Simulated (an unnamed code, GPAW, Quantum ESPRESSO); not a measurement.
# Bands by layer and vacuum level of the (311) face of fcc Al (9-atom slab), part 2 of 7

Wanted: the bands by layer, the work function or ionisation potential, and valence spectra of the (311) face of fcc Al (9-atom slab).

unnamed code, Quantum ESPRESSO 7.5 and GPAW 26.7.0; DFT, LDA, plane-wave PAW, default files, scalar-relativistic (the session's first sound run).

So far, work function, upper face (eV): step 3 (relaxing the atoms) 4.48.

## (4) Bands by layer

This is the main run. States are solved along the surface zone's path and weighed by where they lie along the normal, since photoemission sees the top layers.

The input, input.yaml:

```yaml
crystal:
  lattice:
    - [2.8635066922, 0.0, 0.0]
    - [-4.2952600382, 4.7485886413, 0.0]
    - [0.0, 0.0, 25.7680268489]
  atoms:
    - { symbol: Al, position: [0.6402175536, 0.7601450357, 0.6839017795] }
    - { symbol: Al, position: [0.4558423707, 0.3038949137, 0.6426013293] }
    - { symbol: Al, position: [0.2745652509, 0.8497101672, 0.5917026034] }
    - { symbol: Al, position: [0.0909090909, 0.3939393938, 0.547384434] }
    - { symbol: Al, position: [0.9090909091, 0.9393939393, 0.5] }
    - { symbol: Al, position: [0.7272727274, 0.4848484848, 0.452615566] }
    - { symbol: Al, position: [0.5436165673, 0.0290777115, 0.4082973966] }
    - { symbol: Al, position: [0.3623394475, 0.5748929649, 0.3573986707] }
    - { symbol: Al, position: [0.1779642646, 0.118642843, 0.3160982205] }
kpoints:
  mp_grid: { grid: [18, 18, 1] }
scf:
  occupations: { method: fermi_dirac, width: 0.05 }
  n_extra_bands: 11
hamiltonian:
  xc: lda
  pseudopotentials: { kind: paw }
output:
  forces: true
  write_potential: true
  volumetric_format: []
  efg: { contact_densities: true }
  dos:
    projected: true
    de: 0.05
    e_range: [-30, 12]
    method: { smearing: { sigma: 0.15, scheme: gaussian } }
  eigenstates:
    kpoints:
      - [0.5, 0.0, 0.0]
      - [0.46428571, 0.0, 0.0]
      - [0.42857143, 0.0, 0.0]
      - [0.39285714, 0.0, 0.0]
      - [0.35714286, 0.0, 0.0]
      - [0.32142857, 0.0, 0.0]
      # [... 38 more points ...]
      - [0.4, -0.4, 0.0]
      - [0.45, -0.45, 0.0]
    e_range: [-8.0, 4.0]
    unfold:
      supercell_matrix: [[1, 0, 0], [0, 1, 0], [0, 0, 1]]
      layers:
        axis: 3
        edges: [0.160867, 0.430456, 0.430556, 0.569443, 0.569543, 0.839132]
```

The run is started by

```bash
$ dft run input.yaml --threads 4 --pin off --max-ram 12288MiB --backend cpu --events-out ev --progress --plain --runs-dir out
```

Numbers of over 12 decimals in the logs are rounded to 6 here.

The log of the run:

```text
[...]
Crystal: 9 atoms, lattice volume = 350.384 Å³
Basis set: ecut = 420 eV, 6861 PW (Γ)
Bands: 25, of which v1, the nominal top of the filled ones, is band 14 counted from 1 (13 counted from 0)
Symmetry: 4 space group operations
[...]
k-points: 91 of 324
[...]
SCF iter   1: F=—  HF=-4613.913827 eV  |F-HF|=—  |Δ(HF+E_count)|=         —  Δρ=2.34e-3  dr2=2.18e-2  ethr=1.77e-3  ⟨swp⟩=9.3  Hψ=15557  notcnv=0  defer=75
[...]
SCF iter   6: F=-4613.907515 eV  HF=-4613.907515 eV  |F-HF|=3.98e-9  |Δ(HF+E_count)|=   1.17e-7  Δρ=1.20e-6  dr2=7.74e-9  ethr=3.70e-10  ⟨swp⟩=21.8  Hψ=20295  notcnv=0
SCF 1 converged in 6 iterations: F = -4613.907515 eV  dr2 = 7.74e-9
[...]
SCF converged after 6 iterations
Free energy (F): -4613.907515 eV
[...]
Internal energy: -4613.877443 eV  (E = F + TS)
E sigma→0 (E₀):  -4613.892479 eV
Entropy (-TS):   -0.030073 eV (-3.341 meV/atom)
Fermi energy:    0.732317 eV
[...]
--- Forces (eV/Å), atoms counted from 1 ---
  atom   1  Al    -0.00000000    -0.01419745    -0.03744031
  atom   2  Al     0.00000000     0.02332901     0.01896316
  atom   3  Al    -0.00000000    -0.00732447    -0.01424242
  atom   4  Al     0.00000000     0.00293830    -0.04413295
  atom   5  Al    -0.00000000     0.00000000     0.00000000
  atom   6  Al    -0.00000000    -0.00293830     0.04413295
  atom   7  Al     0.00000000     0.00732447     0.01424242
  atom   8  Al    -0.00000000    -0.02332901    -0.01896316
  atom   9  Al     0.00000000     0.01419745     0.03744031
  max |Σ_I F_I| component: 6.94e-18 eV/Å
[...]
atom   1  Al V_zz =    +1.003590   η = 0.0367   by run symmetry: allowed
            electrostatic potential = -1221.732167 V   contact ρ = 9991.020683 e/Å³
  atom   2  Al V_zz =    +0.772984   η = 0.3660   by run symmetry: allowed
            electrostatic potential = -1221.641716 V   contact ρ = 9988.498016 e/Å³
  atom   3  Al V_zz =    -0.708786   η = 0.2439   by run symmetry: allowed
            electrostatic potential = -1221.841617 V   contact ρ = 9987.785832 e/Å³
  atom   4  Al V_zz =    -0.078869   η = 0.8220   by run symmetry: allowed
            electrostatic potential = -1221.726640 V   contact ρ = 9987.459106 e/Å³
  atom   5  Al V_zz =    -0.437224   η = 0.6704   by run symmetry: allowed
            electrostatic potential = -1221.775327 V   contact ρ = 9987.485619 e/Å³
  atom   6  Al V_zz =    -0.078869   η = 0.8220   by run symmetry: allowed
            electrostatic potential = -1221.726640 V   contact ρ = 9987.459106 e/Å³
  atom   7  Al V_zz =    -0.708786   η = 0.2439   by run symmetry: allowed
            electrostatic potential = -1221.841617 V   contact ρ = 9987.785832 e/Å³
  atom   8  Al V_zz =    +0.772984   η = 0.3660   by run symmetry: allowed
            electrostatic potential = -1221.641716 V   contact ρ = 9988.498016 e/Å³
  atom   9  Al V_zz =    +1.003590   η = 0.0367   by run symmetry: allowed
            electrostatic potential = -1221.732167 V   contact ρ = 9991.020683 e/Å³
--- Band table (eV; the first three rows and the last of 91) ---
  k-point 0: bands = [... 10 lower, -1.6579, -1.2619, -0.0638, -0.0128, 0.3607, 1.8487, 2.3358, 3.0663, ... 7 higher]
  k-point 1: bands = [... 10 lower, -1.8616, -0.8307, -0.4809, -0.0009, 0.8255, 1.5564, 2.4635, 3.2831, ... 7 higher]
  k-point 2: bands = [... 10 lower, -1.4608, -1.0578, -0.1002, -0.0116, 1.1106, 1.4601, 2.6086, 3.3454, ... 7 higher]
  k-point 90: bands = [... 10 lower, -0.5872, -0.4242, 0.1339, 0.5021, 1.0000, 1.1975, 1.4427, 1.9728, ... 7 higher]
```

Wall time 15 s (4 threads of AMD EPYC 9R14 (Zen 4), shared host); peak memory 1.2 GiB; 56 s of CPU time.

This step gave:

* free energy: -4613.9075 eV
* energy at zero smearing: -4613.8925 eV
* smearing term TS: 0.03007 eV
* Fermi energy: 0.7323 eV
* share of occupied states in no projected shell: 0.0144 of the occupied states in the window
* DOS at the Fermi level: 3.699 states/eV/cell
* work function, upper face: 4.465 eV
* work function, lower face: 4.465 eV

A(k,E), total over k along the path and E. Zero: Fermi level.

Ten even steps from '_' (0.12 eV⁻¹) to '@' (3.63 eV⁻¹), each cell a mean:
```
****++**##++::--::--::--==####++++%%##--++--::::::******####
====++::++##**--------==..**##++**@@++##**====------##**##++
**++==..++##==------==++==****####**++**##++--------%%####**
****++::::==::..--::++==++%%##%%%%**::==**--::------++%%****
==**==++++++::==::::::--::**##**%%**--::--::--::::++**@@##**
==++======**----..==::....==%%##%%++====..----::::::**%%**--
##++----==++++::--::++..--++%%@@##==++==--++--::----++**##**
%%++==--==--++++**====--++%%##@@%%++++::..==++**++====%%**##
--==++++++::==--==++==..::++%%%%****==::::==--====++**%%**++
++==--++==--::==--==::--==**##%%++++::..::::==------**==++++
%%----++::::++++====::..==**%%@@++==::::----====--++====####
##++==::----==++++**----==%%##@@##::--==..--**++++++==++==##
##****::..::..==++==::..**@@**++====....::::::++**++::==##%%
====**++--::..--**--..--::==**::--::::__....::**++------++==
**##--::..::==--==::....::----..::::::..::::--==++====--##++
--**==..------==++====::..++::::==::--==::====**++==--==----
++**++==--....====----::====::__--==::::::::--====--::::::**
++--------::----__--::--==--::__..==::..::..::..____....::--
++--++----++--..__..::::----..::..::----------____..::__..++
::::==++==::==::__::++--..::::..--======::++::__..::__......
__::====++==..::--::--::--..--....::==::--::::--::____::::..
____..++--::________..--..__::::..__--====..________::..::__
```
Columns: k along the path (Å⁻¹) from 0 to 5.27 (not evenly spaced); rows upwards: E (eV) from -7.7 to 2.97.

A(k,E), top over k along the path and E. Zero: Fermi level.

Ten even steps from '0' (0.04 eV⁻¹) to '9' (1.25 eV⁻¹), each cell a mean:
```
665675242423487558735323266677
455257733334168568577443337675
754158434445467776567644437786
675224324264687986245423335866
474555343323367686322333357976
464456441421148785531342226764
754454623351357975543533345677
855453667543586985531466654867
345642444541258866333434456755
643643243423478854312243336356
833522554322478953234344353477
654233455743477862451365654547
666212146322675344113225652476
445432136313345132202126423454
573213434211233122212233555355
464133444542151233342445443323
555431244432541034222244322216
533332320323432014212121001123
345336310122231211333320012124
124642410153122133442520120111
012443022233303112434222200220
000422000013101320354100002110
```
Columns: k along the path (Å⁻¹) from 0 to 5.27 (not evenly spaced); rows upwards: E (eV) from -7.7 to 2.97.

A(k,E), middle over k along the path and E. Zero: Fermi level.

Ten even steps from '0' (0.05 eV⁻¹) to '9' (1.48 eV⁻¹), each cell a mean:
```
444453121211343336522211145444
235144411212144337444221124453
333144311224244454445321126454
443113111133354665225211124554
343334121112145555224111134754
332235221212036564231221113642
442235312131246763332422224564
542232334231366762410333333645
233231422330136643311222234754
442321222211245635101232225443
632311432320246753111132233355
542312343421376961120253344436
745211044310597532001123452348
435421034311236221101024422154
543211324110223121111123522274
254122226221032241231226533522
273321023221231023221123343224
432221130312331013102011001112
623123410111430102222230001016
234222510242131024331420120111
025454112231212001412322200111
001622000012003000224200001020
```
Columns: k along the path (Å⁻¹) from 0 to 5.27 (not evenly spaced); rows upwards: E (eV) from -7.7 to 2.97.

Peaks of A(k,E) at the labelled points: for each region the eleven nearest the zero at most, each over 6 % of that point's highest, and the highest may be left out; weight and spread sum the levels within three half widths or 0.3 eV, so near peaks share levels. Peaks of the spectral function, the first 40 of 144 rows:

```csv
point,weight on,E (eV),A (1/eV),weight near the peak,rms spread of levels (eV)
"(½,0)",total,-5.2,3.392,2,0.041
"(½,0)",total,-3.94,3.537,2,0.011
"(½,0)",total,-2.98,3.676,2,0.049
"(½,0)",total,-2.32,5.147,3,0.045
"(½,0)",total,-1.74,2.411,3,0.269
"(½,0)",total,-0.62,3.822,4,0.212
"(½,0)",total,-0.26,4.016,4,0.212
"(½,0)",total,1.12,3.674,3,0.233
"(½,0)",total,1.62,2.792,4,0.333
"(½,0)",total,3.02,4.047,4,0.209
"(½,0)",top,-3.94,1.208,0.691,0.011
"(½,0)",top,-2.94,0.932,0.84,0.295
"(½,0)",top,-2.32,1.816,1.079,0.047
"(½,0)",top,-1.74,0.905,1.084,0.274
"(½,0)",top,-0.6,1.299,1.415,0.207
"(½,0)",top,-0.24,1.497,1.415,0.207
"(½,0)",top,1.12,1.279,1.075,0.237
"(½,0)",top,1.62,1.056,1.466,0.334
"(½,0)",top,1.84,1.005,0.779,0.143
"(½,0)",top,3,1.475,1.249,0.203
"(½,0)",middle,-6,1.908,1.164,0.005
"(½,0)",middle,-5.2,0.663,0.33,0.041
"(½,0)",middle,-3.94,1.121,0.619,0.011
"(½,0)",middle,-3,1.838,1.095,0.048
"(½,0)",middle,-2.32,1.511,0.84,0.042
"(½,0)",middle,-1.74,0.6,0.83,0.25
"(½,0)",middle,-0.66,1.247,1.17,0.214
"(½,0)",middle,-0.26,1.024,1.17,0.214
"(½,0)",middle,1.12,1.115,0.849,0.218
"(½,0)",middle,1.6,0.68,1.067,0.326
Γ,total,-4.9,2.206,3,0.232
Γ,total,-4.44,3.591,3,0.232
Γ,total,-3.58,3.437,2,0.052
Γ,total,-2.96,2.271,3,0.462
Γ,total,-2.38,2.305,3,0.397
Γ,total,-2.02,2.201,2,0.198
Γ,total,-0.76,3.611,3,0.189
Γ,total,-0.42,2.429,3,0.189
Γ,total,1.12,1.985,2,0.244
Γ,total,1.6,2.037,2,0.244
```

The DOS has structure finer than the step of the table below, so its rows give means over 0.5 eV, whole bins alone (the curve runs from -12.7 to 2.73 eV). Peaks (eV: height): total -4.47: 3.26, -2.27: 4.03, -1.57: 4.03, -0.28: 4.66, 0.53: 4.23, 1.12: 4.65, 1.82: 5.05; Al 3p -6.47: 1.76, -2.17: 2.82, -1.48: 2.88, -0.28: 3.21, 1.12: 3.05, 1.82: 3.40; Al 3s -4.47: 1.24, -2.27: 1.14, -1.57: 1.07, -0.28: 1.28, 0.53: 1.14, 1.12: 1.27, 1.82: 1.25.

DOS against E, zero at the Fermi level; means over each step; values in states/eV/cell:

```
E (eV)   total   Al 3p   Al 3s
 -11.5  1.0e-5       0  8.9e-6
 -11.0   0.108  0.0223  0.0857
 -10.5   0.559   0.193   0.365
 -10.0   0.863   0.416   0.446
  -9.5    1.18   0.647   0.533
  -9.0    1.19   0.715   0.473
  -8.5    1.63   0.992   0.635
  -8.0    1.87    1.18   0.686
  -7.5    1.66    1.07   0.580
  -7.0    2.09    1.34   0.744
  -6.5    2.53    1.61   0.906
  -6.0    2.18    1.41   0.753
  -5.5    2.45    1.58   0.850
  -5.0    2.61    1.66   0.936
  -4.5    3.08    1.91    1.14
  -4.0    2.81    1.82   0.956
  -3.5    2.99    2.01   0.936
  -3.0    3.38    2.33    1.00
  -2.5    3.61    2.52    1.03
  -2.0    3.51    2.48   0.964
  -1.5    3.68    2.64   0.956
  -1.0    3.56    2.45    1.01
  -0.5    4.30    2.93    1.22
   0.0    3.93    2.75    1.02
   0.5    4.00    2.73    1.07
   1.0    4.03    2.68    1.09
   1.5    4.39    2.90    1.16
   2.0    4.80    3.17    1.22
```

This run's widths, added to any smearing of the DOS itself: Gaussian 0.1 eV, Lorentzian 0.2 eV plus 0.05 an eV of depth. Table of intensity by binding energy, zero at the Fermi level; values in % of the maximum within 13 eV:

```
binding energy (eV)  21.2 eV  150 eV  1486.7 eV  5950 eV  9251.7 eV
               -1.0     3.69    3.65       3.70     3.71       3.71
               -0.5     7.34    7.35       7.34     7.33       7.33
                0.0     51.7    53.0       51.6     51.1       51.1
                0.5     99.8    99.8       99.8     99.8       99.8
                1.0     88.3    88.5       88.3     88.1       88.1
                1.5     86.8    90.2       86.1     84.8       84.7
                2.0     86.1    87.3       85.7     85.0       85.0
                2.5     88.8    88.4       88.5     88.4       88.4
                3.0     85.6    83.3       85.8     86.2       86.3
                3.5     80.5    76.3       81.1     82.2       82.3
                4.0     80.5    73.5       81.6     83.6       83.8
                4.5     86.6    76.7       88.2     91.0       91.4
                5.0     76.6    68.3       78.0     80.3       80.6
                5.5     70.0    62.8       71.1     73.1       73.3
                6.0     65.2    58.5       66.3     68.1       68.3
                6.5     67.6    60.1       68.8     70.9       71.1
                7.0     59.3    52.7       60.4     62.3       62.5
                7.5     51.4    45.5       52.4     54.1       54.2
                8.0     51.4    44.7       52.6     54.5       54.7
                8.5     47.1    40.0       48.4     50.5       50.7
                9.0     39.7    32.9       41.0     43.0       43.3
                9.5     36.8    29.1       38.4     40.7       41.0
               10.0     30.4    22.8       32.0     34.4       34.7
               10.5     22.1    15.6       23.6     25.6       25.9
               11.0     11.5    8.00       12.2     13.3       13.5
               11.5        -    3.82       5.43     5.85       5.90
               12.0        -    2.39       3.24     3.46       3.48
               12.5        -    1.72       2.26     2.40       2.41
```

Maxima picked by a test of local sharpness, so broad peaks and shoulders can be missing; peaks within 0.45 eV of a curve's cut are left out. Valence peaks, by row:

```
photon energy (eV)  binding energy (eV)  height (% of the maximum within 13 eV)  main shell  its share (%)
              21.2                 7.95                                   51.49       Al 3s          83.93
              21.2                 6.45                                   67.97       Al 3s          83.28
              21.2                  4.4                                   87.34       Al 3s          83.51
              21.2                 2.25                                   92.23       Al 3s          78.38
              21.2                 1.55                                   87.11       Al 3s          76.78
              21.2                  0.5                                     100       Al 3s          78.58
               150                  6.4                                   60.53       Al 3s          50.37
               150                  4.4                                   77.53       Al 3s          50.74
               150                 2.25                                   92.45       Al 3p          57.71
               150                  1.5                                    90.5       Al 3p          60.27
               150                  0.4                                     100       Al 3p          58.15
              1487                 7.95                                   52.68       Al 3s          88.88
              1487                 6.45                                   69.13       Al 3s          88.37
              1487                  4.4                                   88.86       Al 3s          88.58
              1487                 2.25                                   91.88       Al 3s          84.77
              1487                 1.55                                   86.39       Al 3s           83.6
              1487                  0.5                                     100       Al 3s          85.03
              5950                    8                                   54.56       Al 3s          97.64
              5950                 6.45                                    71.2       Al 3s           97.5
              5950                  4.4                                    91.7       Al 3s          97.55
              5950                 2.25                                   91.57       Al 3s          96.62
              5950                 1.55                                   85.21       Al 3s          96.33
              5950                  0.5                                     100       Al 3s           96.7
              9252                    8                                   54.77       Al 3s          98.57
              9252                 6.45                                   71.43       Al 3s          98.49
              9252                  4.4                                   92.01       Al 3s          98.52
              9252                 2.25                                   91.53       Al 3s          97.95
              9252                 1.55                                   85.08       Al 3s          97.77
              9252                  0.5                                     100       Al 3s          97.99
```

The planar mean, electrostatic potential oscillates, so the rows of the table below give means over windows of 1.15 Å about each position, cut where the curve ends. Its maxima inside the range that stand out by 2 % of the span (Å: eV): 9.3: -3.96, 10.5: -3.80, 11.7: -4.02, 12.9: -3.83, 14.0: -4.02, 15.3: -3.80, 16.5: -3.96. Its minima: 8.7: -6.00, 9.9: -4.74, 11.0: -5.66, 12.3: -5.28, 13.5: -5.28, 14.7: -5.66, 15.9: -4.74, 17.0: -6.00.

From the Fermi level. The planar mean, electrostatic potential by z; means over each step:

```csv
z (Å),"planar mean, electrostatic potential (eV)"
0.57,4.47
1.72,4.47
2.88,4.47
4.02,4.46
5.17,4.44
6.33,3.99
7.47,-0.184
8.62,-4.86
9.77,-4.27
10.92,-4.76
12.07,-4.59
13.22,-4.51
14.37,-4.79
15.52,-4.28
16.67,-4.81
17.82,-2.70
18.97,3.03
20.12,4.37
21.27,4.46
22.42,4.46
23.57,4.47
24.72,4.47
```

Shapes are the site's partial DOS without matrix elements, which overweights lines from ligand s bands. Table of intensity by emission energy less the core level's binding energy, zero at the Fermi level; read off at these points; values in % of the unpolarised maximum:

```csv
emission energy less the core level's binding energy (eV),Al K-beta,"Al K-beta, E along x","Al K-beta, E along y","Al K-beta, E along z","Al L2,3"
-12.0,2.60,2.67,2.64,2.48,2.22
-11.0,6.12,6.22,6.17,5.97,11.3
-10.0,17.2,17.6,17.5,16.6,32.4
-9.0,29.6,31.0,30.7,27.1,39.4
-8.0,41.7,43.3,42.5,39.4,50.7
-7.0,51.0,52.9,52.1,48.1,57.5
-6.0,57.9,62.4,59.5,51.8,62.1
-5.0,66.0,70.6,69.0,58.3,74.3
-4.0,73.8,82.2,76.2,62.9,76.9
-3.0,88.6,94.2,91.4,80.2,79.6
-2.0,96.4,98.7,94.7,95.7,77.8
-1.3,97.3,89.7,97.4,105,77.2
-1.0,96.5,85.6,94.6,109,81.9
-0.6,99.9,85.2,90.4,123,96.1
0.0,59.5,49.0,53.7,71.1,46.8
1.0,7.35,6.60,6.93,8.26,0.942
```

Table of broadened DOS, unweighted empty DOS by E, zero at the Fermi level; read off at these points:

| E (eV) | broadened DOS, unweighted empty DOS (states/eV/cell) |
| --- | --- |
| -0.93 | 2.9e-5 |
| -0.82 | 2.2e-4 |
| -0.62 | 0.00644 |
| -0.53 | 0.0259 |
| -0.33 | 0.233 |
| -0.23 | 0.528 |
| -0.03 | 1.65 |
| 0.07 | 2.35 |
| 0.28 | 3.46 |
| 0.38 | 3.75 |
| 0.57 | 3.93 |
| 0.68 | 3.91 |
| 0.88 | 3.93 |
| 0.97 | 4.01 |
| 1.18 | 4.16 |
| 1.27 | 4.21 |
| 1.48 | 4.40 |
| 1.57 | 4.55 |
| 1.77 | 4.77 |
| 1.88 | 4.80 |
| 2.08 | 4.75 |
| 2.17 | 4.71 |

Recipe: projected DOS times atomic cross section and asymmetry factor (linear light, 0° from the polarisation), occupied states only, Fermi edge at 20 K, a Lorentzian width of 0.2 eV growing by 0.05 eV per eV of binding energy, and a resolution of 0.1 eV. Each atom is damped by exp[−depth/(λ cos θ)], θ = 0° from the normal, λ from the universal curve. Curves are cut 10 eV under the photon energy, above any shell that the free atom's threshold puts out of reach, or at the lower edge of the window: 11.2 eV at 21.2 eV, 12.7 eV at 150 eV, 12.7 eV at 1486.7 eV, 12.7 eV at 5950 eV and 12.7 eV at 9251.7 eV. Matrix elements of the solid and inelastic losses aren't modelled, nor non-dipole terms, which matter above 3 keV.

Share of each shell in the spectrum's area (%), by photon energy:

```
shell  21.2 eV  150 eV  1486.7 eV  5950 eV  9251.7 eV
Al 3s     81.6    47.3       87.2     97.2       98.3
Al 3p     18.4    52.7       12.8      2.8        1.7
```

(Continued in part 3 of 7.)

[Logs are printed without paths, hosts, clocks, repeated set-up lines and the standing remarks that a program may print on its own settings, such as how far it seeks lower states.]

[Hosts, paths, dates, database ids (printed as entryN), source tags and the programs' standing remarks are cut or masked in the printed files.]

[Maps of the electrostatic potential energy from the unnamed code leave out the sawtooth potential of an applied field or a dipole correction, so their vacuum need not be flat; work functions include it.]
